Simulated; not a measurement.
# From HSE06 to G0W0: PbF2 (Pnma), part 2 of 2

How far does one-shot GW move the HSE06 gap of PbF2 (Pnma)?

HSE06, then G0W0 on it, plane waves, PAW. Known limits of the many-body steps: finite bands, screening cutoff and k mesh; no spin-orbit coupling in G0W0.

So far. Step 2 (The starting point: HSE06): Over mesh and listed points the gap is 5.526 eV, from k = Γ to k = (0.000, 0.500, 0.500). The least direct gap found is 5.594 eV, at k = Γ. The program's warnings for this run: stress exchange threshold loose; stress scf threshold loose.

The database entry behind the starting cell differs from later determinations by our own check (about 0.2 % short), so it need not match the best structure at ambient conditions.

In doubt: masses and optical values from hybrid runs of this build are listed as unsure (step 3), which bears on the screening that GW takes from such a start.

### 3. The quasiparticle correction

G0W0 replaces the xc potential by a self-energy built once from the orbitals of the start. Levels are corrected in the window of bands that the input names, at points of the mesh.

This step: G0W0 on HSE06, plane waves, PAW.

Input file input.yaml:

```yaml
crystal:
  lattice:
    - [6.42689, 0.0, 0.0]
    - [0.0, 3.89098, 0.0]
    - [0.0, 0.0, 7.63574]
  atoms:
    - { symbol: Pb, position: [0.756, 0.75, 0.103] }
    - { symbol: Pb, position: [0.244, 0.25, 0.897] }
    - { symbol: Pb, position: [0.744, 0.25, 0.603] }
    - { symbol: Pb, position: [0.256, 0.75, 0.397] }
    - { symbol: F, position: [0.142, 0.75, 0.085] }
    - { symbol: F, position: [0.858, 0.25, 0.915] }
    - { symbol: F, position: [0.358, 0.25, 0.585] }
    - { symbol: F, position: [0.642, 0.75, 0.415] }
    - { symbol: F, position: [0.551, 0.75, 0.814] }
    - { symbol: F, position: [0.449, 0.25, 0.186] }
    - { symbol: F, position: [0.949, 0.25, 0.314] }
    - { symbol: F, position: [0.051, 0.75, 0.686] }
kpoints:
  mp_grid: { grid: [2, 4, 2] }
hamiltonian:
  xc: hse06
scf:
  occupations: { method: fixed }
gw:
  n_empty_bands: 796
  ecut_chi: 150.0
  qp_bands: [v4, c4]
  qp_kpoints: band_edges
  screening: { model: contour_deformation }
```

Run with:

```sh
> dft run input.yaml --threads 3 --pin off --max-ram 64512MiB --backend cuda --events-out ev --progress --plain --runs-dir out --devices 1 --max-vram 24GiB  # rebuilt from the run's record
```

Numbers of over 12 decimals in the logs are rounded to 6 here.

Log:

```text
GPUs: using 1 of 1 available (devices: 1).
[...]
GPU FFT provider: cuFFT
GPU libraries: cuBLAS 13.8.2, cuFFT 12.4.0, cuSOLVER 12.3.4
Crystal: 12 atoms, lattice volume = 190.946 Å³
Basis set: ecut = 420 eV, 3749 PW (Γ)
Bands: 68, of which v1, the nominal top of the filled ones, is band 56 counted from 1 (55 counted from 0)
Symmetry: 8 space group operations
[...]
k-points: 12 of 16
[...]
GPU buffer pool allocated for 65610 grid points (all kernels)
[...]
SCF iter   1: F=—  HF=-54098.155164 eV  |F-HF|=—  |Δ(HF+E_count)|=         —  Δρ=1.11e-3  dr2=1.28e-3  ethr=1.77e-3  ⟨swp⟩=2.0  Hψ=5191  notcnv=0
[...]
SCF iter   2: F=-54098.156399 eV  HF=-54098.156230 eV  |F-HF|=1.69e-4  |Δ(HF+E_count)|=   1.07e-3  Δρ=6.52e-4  dr2=3.71e-4  ethr=1.15e-6  ⟨swp⟩=5.0  Hψ=2756  notcnv=0
SCF 1 stopped early in 2 iterations: F = -54098.156399 eV  dr2 = 3.71e-4
[...]
GPU FFT provider: cuFFT
GPU libraries: cuBLAS 13.8.2, cuFFT 12.4.0, cuSOLVER 12.3.4
[...]
GPU buffer pool allocated for 65610 grid points (all kernels)
[...]
Frozen-core exchange: fock
SCF iter   1: F=—  HF=-54110.343958 eV  |F-HF|=—  |Δ(HF+E_count)|=         —  Δρ=1.24e-2  dr2=3.44e-1  ethr=3.31e-6  ⟨swp⟩=7.0  Hψ=4148  notcnv=0
[...]
SCF iter   6: F=-54110.272113 eV  HF=-54110.272121 eV  |F-HF|=7.77e-6  |Δ(HF+E_count)|=   3.46e-4  Δρ=9.89e-5  dr2=1.26e-5  ethr=1.16e-8  ⟨swp⟩=4.2  Hψ=4679  notcnv=0
SCF 2 stopped early in 6 iterations: F = -54110.272113 eV  dr2 = 1.26e-5
[...]
hybrid outer 1: dexx = +4.150e-2 eV, tail = 1.08e-4 eV
GPU FFT provider: cuFFT
GPU libraries: cuBLAS 13.8.2, cuFFT 12.4.0, cuSOLVER 12.3.4
GPU buffer pool allocated for 65610 grid points (all kernels)
[...]
Frozen-core exchange: fock
SCF iter   1: F=—  HF=-54110.271943 eV  |F-HF|=—  |Δ(HF+E_count)|=         —  Δρ=8.03e-5  dr2=6.92e-6  ethr=4.83e-7  ⟨swp⟩=3.0  Hψ=1857  notcnv=0
[...]
SCF iter   5: F=-54110.271944 eV  HF=-54110.271944 eV  |F-HF|=5.03e-9  |Δ(HF+E_count)|=   6.31e-8  Δρ=2.60e-6  dr2=7.98e-9  ethr=2.83e-11  ⟨swp⟩=4.0  Hψ=3025  notcnv=0
SCF 3 converged in 5 iterations: F = -54110.271944 eV  dr2 = 7.98e-9
[...]
NSCF: frozen V_eff on 12 k-points
Exchange-term sweep: 0 of 12 (spin, k) points
Exchange-term sweep: 1 of 12 (spin, k) points
Exchange-term sweep: 2 of 12 (spin, k) points
Exchange-term sweep: 3 of 12 (spin, k) points
Exchange-term sweep: 4 of 12 (spin, k) points
Exchange-term sweep: 5 of 12 (spin, k) points
Exchange-term sweep: 6 of 12 (spin, k) points
Exchange-term sweep: 7 of 12 (spin, k) points
Exchange-term sweep: 8 of 12 (spin, k) points
Exchange-term sweep: 9 of 12 (spin, k) points
Exchange-term sweep: 10 of 12 (spin, k) points
Exchange-term sweep: 11 of 12 (spin, k) points
Exchange-term sweep: 12 of 12 (spin, k) points
G₀W₀ screening: q 1/12
[... further progress lines ...]
[...]
Free energy (F): -54110.271944 eV
Frozen-core exchange: fock
[...]
Internal energy: -54110.271944 eV  (E = F + TS)
E sigma→0 (E₀):  -54110.271944 eV
Fermi energy:    5.125967 eV
[...]
--- Band table (eV; the first three rows and the last of 12) ---
  k-point 0: bands = [... 52 lower, 3.1358, 4.6246, 4.7730, 5.1260, 10.7197, 11.5615, 12.5171, 12.5324, ... 1 higher]
  k-point 1: bands = [... 52 lower, 3.9031, 3.9031, 4.9038, 4.9038, 11.4111, 11.4111, 12.7378, 12.7378, ... 1 higher]
  k-point 2: bands = [... 52 lower, 3.8715, 4.3856, 4.7504, 4.8921, 11.2804, 12.1820, 12.2072, 12.4711, ... 1 higher]
  k-point 11: bands = [... 52 lower, 4.5993, 4.5993, 4.5993, 4.5993, 11.0262, 11.0262, 11.0262, 11.0262, ... 1 higher]
  guard bands above this table: 7 of the run's 68 bands. The solve was not asked for them (output.publish_guard_bands: true or output.eigenvalues: true publishes all)
--- G₀W₀: contour deformation, 6 samples at zero and on the imaginary axis and 1 off it, 16 q-points, 796 empty bands' worth ---
  eigenvalues of the whole cell's RPA ε∞ on this k-mesh (on a slab, of 1 + 4πα/V) = 2.9214, 2.9495, 2.9787; static W/v taken at q = 0 is 0.339287
  gw.qp_kpoints: band_edges: 12 of 12 stored k-points solved, in 1 pass; an edge of the gap read off the rows below is read off those points alone
    ik  band        ε_KS         Σx   Σc(E_QP)       V_xc       Z   E_QP_lin       E_QP  E_QP is
     0    53      3.1358   -30.9538     5.5865   -25.0544  0.7586     2.8215     2.8229  root
     0    54      4.6246   -26.5799     3.0621   -22.9203  0.8068     4.0239     4.0271  root
     0    55      4.7730   -27.1441     3.1561   -23.4196  0.8043     4.2016     4.2046  root
     0    56      5.1260   -27.5612     3.1284   -23.9289  0.8047     4.6198     4.6220  root
     0    57     10.7197   -10.2538    -2.9634   -13.8929  0.8516    11.3983    11.3955  root
     0    58     11.5615    -9.5818    -3.2364   -13.4634  0.8560    12.2093    12.2066  root
     0    59     12.5171    -9.1007    -3.4452   -13.2289  0.8489    13.2036    13.2001  root
     0    60     12.5324   -10.4206    -3.2896   -14.4443  0.8488    13.2704    13.2665  root
     1    53      3.9031   -28.5691     4.1417   -23.9846  0.7864     3.4583     3.4604  root
     1    54      3.9031   -28.5691     4.1417   -23.9846  0.7864     3.4583     3.4604  root
     1    55      4.9038   -26.8670     3.0012   -23.2885  0.8071     4.3236     4.3265  root
     1    56      4.9038   -26.8670     3.0012   -23.2885  0.8071     4.3236     4.3265  root
     1    57     11.4111   -10.2683    -3.0804   -14.0528  0.8487    12.1185    12.1152  root
     1    58     11.4111   -10.2683    -3.0804   -14.0528  0.8487    12.1185    12.1152  root
     1    59     12.7378    -9.1417    -3.5166   -13.3176  0.8538    13.4003    13.3971  root
     1    60     12.7378    -9.1417    -3.5166   -13.3176  0.8538    13.4003    13.3971  root
     2    53      3.8715   -28.8319     4.3134   -24.0973  0.7832     3.4482     3.4502  root
     2    54      4.3856   -26.4384     3.0603   -22.7456  0.8062     3.7494     3.7532  root
     2    55      4.7504   -26.6182     2.9697   -23.0549  0.8075     4.1537     4.1569  root
     2    56      4.8921   -26.8409     3.0035   -23.2618  0.8076     4.3136     4.3165  root
     2    57     11.2804    -9.8073    -3.1682   -13.6589  0.8521    11.9668    11.9637  root
     2    58     12.1820   -10.3316    -3.2224   -14.2786  0.8483    12.9103    12.9066  root
     2    59     12.2072    -9.0960    -3.4755   -13.2286  0.8524    12.8675    12.8643  root
     2    60     12.4711    -9.8819    -3.3546   -13.9521  0.8489    13.1904    13.1867  root
     3    53      4.3636   -27.9863     3.6775   -23.8228  0.7951     3.8753     3.8776  root
     3    54      4.3636   -27.9863     3.6775   -23.8228  0.7951     3.8753     3.8776  root
     3    55      4.7192   -26.7825     3.0438   -23.1442  0.8069     4.1215     4.1247  root
     3    56      4.7192   -26.7825     3.0438   -23.1442  0.8069     4.1215     4.1247  root
     3    57     11.9300    -9.3630    -3.3783   -13.4025  0.8537    12.5943    12.5912  root
     3    58     11.9300    -9.3630    -3.3783   -13.4025  0.8537    12.5943    12.5912  root
     3    59     11.9968   -10.5314    -3.1588   -14.4311  0.8451    12.7417    12.7377  root
     3    60     11.9968   -10.5314    -3.1588   -14.4311  0.8451    12.7417    12.7377  root
     4    53      4.1173   -25.8782     2.9467   -22.2491  0.8085     3.4306     3.4350  root
     4    54      4.1173   -25.8782     2.9467   -22.2491  0.8085     3.4306     3.4350  root
     4    55      4.9591   -27.7308     3.2804   -23.9440  0.8027     4.4503     4.4526  root
     4    56      4.9591   -27.7308     3.2804   -23.9440  0.8027     4.4503     4.4526  root
     4    57     10.9749    -9.7667    -3.1059   -13.5296  0.8532    11.6347    11.6319  root
     4    58     10.9749    -9.7667    -3.1059   -13.5296  0.8532    11.6347    11.6319  root
     4    59     11.9078   -10.2930    -3.2413   -14.2857  0.8478    12.6631    12.6591  root
     4    60     11.9078   -10.2930    -3.2413   -14.2857  0.8478    12.6631    12.6591  root
[...]
10    57     11.0798   -10.0069    -3.0852   -13.7775  0.8513    11.7681    11.7651  root
    10    58     11.0798   -10.0069    -3.0852   -13.7775  0.8513    11.7681    11.7651  root
    10    59     11.0798   -10.0069    -3.0852   -13.7775  0.8513    11.7681    11.7651  root
    10    60     11.0798   -10.0069    -3.0852   -13.7775  0.8513    11.7681    11.7651  root
    11    53      4.5993   -26.8731     3.1014   -23.1780  0.8057     4.0023     4.0055  root
    11    54      4.5993   -26.8731     3.1014   -23.1780  0.8057     4.0023     4.0055  root
    11    55      4.5993   -26.8731     3.1014   -23.1780  0.8057     4.0023     4.0055  root
    11    56      4.5993   -26.8731     3.1014   -23.1780  0.8057     4.0023     4.0055  root
    11    57     11.0262   -10.2804    -3.0287   -14.0054  0.8505    11.7256    11.7225  root
    11    58     11.0262   -10.2804    -3.0287   -14.0054  0.8505    11.7256    11.7225  root
    11    59     11.0262   -10.2804    -3.0287   -14.0054  0.8505    11.7256    11.7225  root
    11    60     11.0262   -10.2804    -3.0287   -14.0054  0.8505    11.7256    11.7225  root
```

Elapsed: 1.9 min, on 1 × NVIDIA H100 80GB HBM3 (shared by 3 runs) with 3 threads of AMD EPYC 7R13 (Zen 3), shared host; peak memory 3.2 GiB.

Numbers from this step:

```yaml
bands_summed: 852
rpa_eps_infinity_on_this_mesh_eigenvalues: 2.921, 2.950, 2.979
plane_waves_in_the_screening_matrix: 789
q_points_in_the_mesh: 16
g0w0_gap_over_the_corrected_points: 6.663 eV
k_of_the_valence_top: 0, 0, 0
k_of_the_conduction_bottom: 0, -0.5, -0.5
starting_gap_on_the_mesh: 5.526 eV
z_at_the_valence_top: 0.8047
z_at_the_conduction_bottom: 0.8557
least_direct_g0w0_gap_over_the_corrected_points: 6.773 eV
```

Over all 12 irreducible mesh points the G0W0 gap is 6.663 eV, from k = Γ to k = (0.000, -0.500, -0.500). The HSE06 gap of this run on the mesh is 5.526 eV. The two states that bound the G0W0 gap lie that far apart at the start, so the correction of the gap is 6.663 − 5.526 = +1.137 eV.

Labels follow the order of the start: v1 is the top filled band, c1 the lowest empty one; levels that stay degenerate share a row, the window can cut a multiplet, doubted levels are not marked in this list, bands outside the window were not corrected, and the list may be a part of the corrected levels. Levels before and after the correction, in eV, zero at the valence-band top of each column:

|  | conduction bottom | valence top |
| --- | --- | --- |
| HSE06 | 5.53 | 0.00 |
| G0W0 | 6.66 | 0.00 |

|  | level | occupation | energy (eV) |
| --- | --- | --- | --- |
| HSE06 | Γ v3 | 2 | -0.501 |
| HSE06 | Γ v2 | 2 | -0.353 |
| HSE06 | Γ v1 | 2 | 0.000 |
| HSE06 | Γ c1 | 0 | 5.594 |
| HSE06 | Γ c2 | 0 | 6.436 |
| HSE06 | Γ c3 | 0 | 7.391 |
| HSE06 | (0 -0.5 -0.5) v3 | 2 | -0.622 |
| HSE06 | (0 -0.5 -0.5) v2-v1 | 2 | -0.229 |
| HSE06 | (0 -0.5 -0.5) c1-c2 | 0 | 5.526 |
| HSE06 | (0 -0.5 -0.5) c3 | 0 | 7.182 |
| G0W0 | Γ v3 | 2 | -0.595 |
| G0W0 | Γ v2 | 2 | -0.417 |
| G0W0 | Γ v1 | 2 | 0.000 |
| G0W0 | Γ c1 | 0 | 6.773 |
| G0W0 | Γ c2 | 0 | 7.585 |
| G0W0 | Γ c3 | 0 | 8.578 |
| G0W0 | (0 -0.5 -0.5) v3 | 2 | -0.694 |
| G0W0 | (0 -0.5 -0.5) v2-v1 | 2 | -0.259 |
| G0W0 | (0 -0.5 -0.5) c1-c2 | 0 | 6.663 |
| G0W0 | (0 -0.5 -0.5) c3 | 0 | 8.488 |

The parts of the quasiparticle energy for the two states that bound the G0W0 gap, in eV on the run's own scale (QP = start + Σx + Σc − Vxc, with Σc at the quasiparticle energy):

| edge | k | band | start | Σx | Σc | Vxc | Z | QP |
| --- | --- | --- | --- | --- | --- | --- | --- | --- |
| valence top | Γ | 56 | 5.126 | −27.561 | 3.128 | −23.929 | 0.805 | 4.622 |
| conduction bottom | (0.000, -0.500, -0.500) | 57 | 10.652 | −9.526 | −3.087 | −13.246 | 0.856 | 11.286 |

For a hybrid start, Vxc holds its share of exact exchange.

### 4. The runs together

Each gap is the least one over the points named; times are wall times on shared hosts, not benchmarks. A G0W0 time includes the run's own self-consistent start. Runs with listed points see these and the mesh alone, so an edge that moves elsewhere is missed. Symmetry makes (0.000, 0.500, 0.500) and (0.000, -0.500, -0.500) one point.

| level | mesh | files, cutoff | bands summed, screening | points | gap (eV) | valence top | conduction bottom | least direct gap (eV) | time |
| --- | --- | --- | --- | --- | --- | --- | --- | --- | --- |
| HSE06 | 2×4×2 | soft_2 PAW, 420 eV | - | mesh and listed points | 5.526 | Γ | (0.000, 0.500, 0.500) | 5.594 | 24 s |
| G0W0@HSE06 | 2×4×2 | soft_2 PAW, 420 eV | 852, 150 eV | all 12 irreducible mesh points | 6.663 | Γ | (0.000, -0.500, -0.500) | 6.773 | 1.9 min |

### 5. Summary of results

```json
{"HSE06 gap over mesh and listed points": "5.526 eV, from k = Γ to k = (0.000, 0.500, 0.500)", "G0W0@HSE06 gap over all 12 irreducible mesh points": "6.663 eV, from k = Γ to k = (0.000, -0.500, -0.500)", "GW settings": "2×4×2 mesh, 796 empty bands, screening to 150 eV", "known limits": "finite bands, screening cutoff and k mesh; no spin-orbit coupling in G0W0"}
```

What this shows: Over all 12 irreducible mesh points the G0W0 gap is 6.663 eV, from k = Γ to k = (0.000, -0.500, -0.500). The HSE06 gap of this run on the mesh is 5.526 eV. The two states that bound the G0W0 gap lie that far apart at the start, so the correction of the gap is 6.663 − 5.526 = +1.137 eV. The valence state moves by 4.622 − 5.126 = −0.504 eV and the conduction state by 11.286 − 10.652 = +0.634 eV, on the run's own scale; how far single levels stand from their limit in bands is not shown. Both edges that HSE06 shows over mesh and listed points lie at k points where levels were corrected. Levels at other points were not corrected, so a lower G0W0 gap elsewhere in the zone is not ruled out. No second run with other bands and screening cutoff is shown, so the distance to the basis limit is not known. On another start, G0W0@PBE runs of this series (2×4×2 mesh, soft_2 PAW; not shown as steps) give 5.897 eV with 337 bands and 75 eV and 5.937 eV with 852 bands and 150 eV. G0W0 on other starts in this series, not shown as steps and not all at these settings: 5.937 eV on PBE (2×4×2, soft_2 PAW, 852 bands, 150 eV) and 5.970 eV on LDA (2×4×2, soft_2 PAW, 852 bands, 150 eV). Two runs of this series at another level, not shown as steps, test spin-orbit coupling. PBE+SOC against PBE: 3.818 − 4.227 = −0.409 eV, with the same mesh, set of files (read in its fully relativistic form for the spin-orbit run) and cutoff, and both edges at the same k points. The spin-orbit run sees mesh and listed points alone, so its gap is an upper bound: the coupling can move an edge off these points, and the change over the zone, its sign included where it is small, is not known. What spin-orbit coupling does to the G0W0 levels was not computed, so no sum with the G0W0 gap is formed. The G0W0 runs are scalar-relativistic. No pair of G0W0 runs that differ in the mesh alone is shown (2×4×2 is a supercell whose nearest images lie 13 Å apart), so the error from the mesh is not known here. G0W0 is shown with one set of atomic data (soft_2 PAW), so the error from the files is not known here.

[Paths, hosts, dates, memory and timing lines, banners, echoed tables and standing remarks are left out of the program output.]

[Logs are printed without paths, hosts, clocks, repeated set-up lines and the standing remarks that a program may print on its own settings, such as how far it seeks lower states.]

[Runs of the session that timed out or met a known fault of the program may be left out.]

[Cells called generated may have been cut or substituted from an entry of the Crystallography Open Database or the Materials Project.]

[Hosts, paths, dates, database ids (printed as entryN), source tags and the programs' standing remarks are cut or masked in the printed files.]

[Where an RPA ε∞ is given, it is that of the G0W0 mesh and is not shown converged in it. Names of k-points follow the symmetry that the program found, which can be lower than the space group named. Band edges on a path are those of the sampled points; other points can move an edge, and change direct to indirect where valleys lie close.]

[Hybrid gaps are those of their k-mesh and are not shown converged in it.]
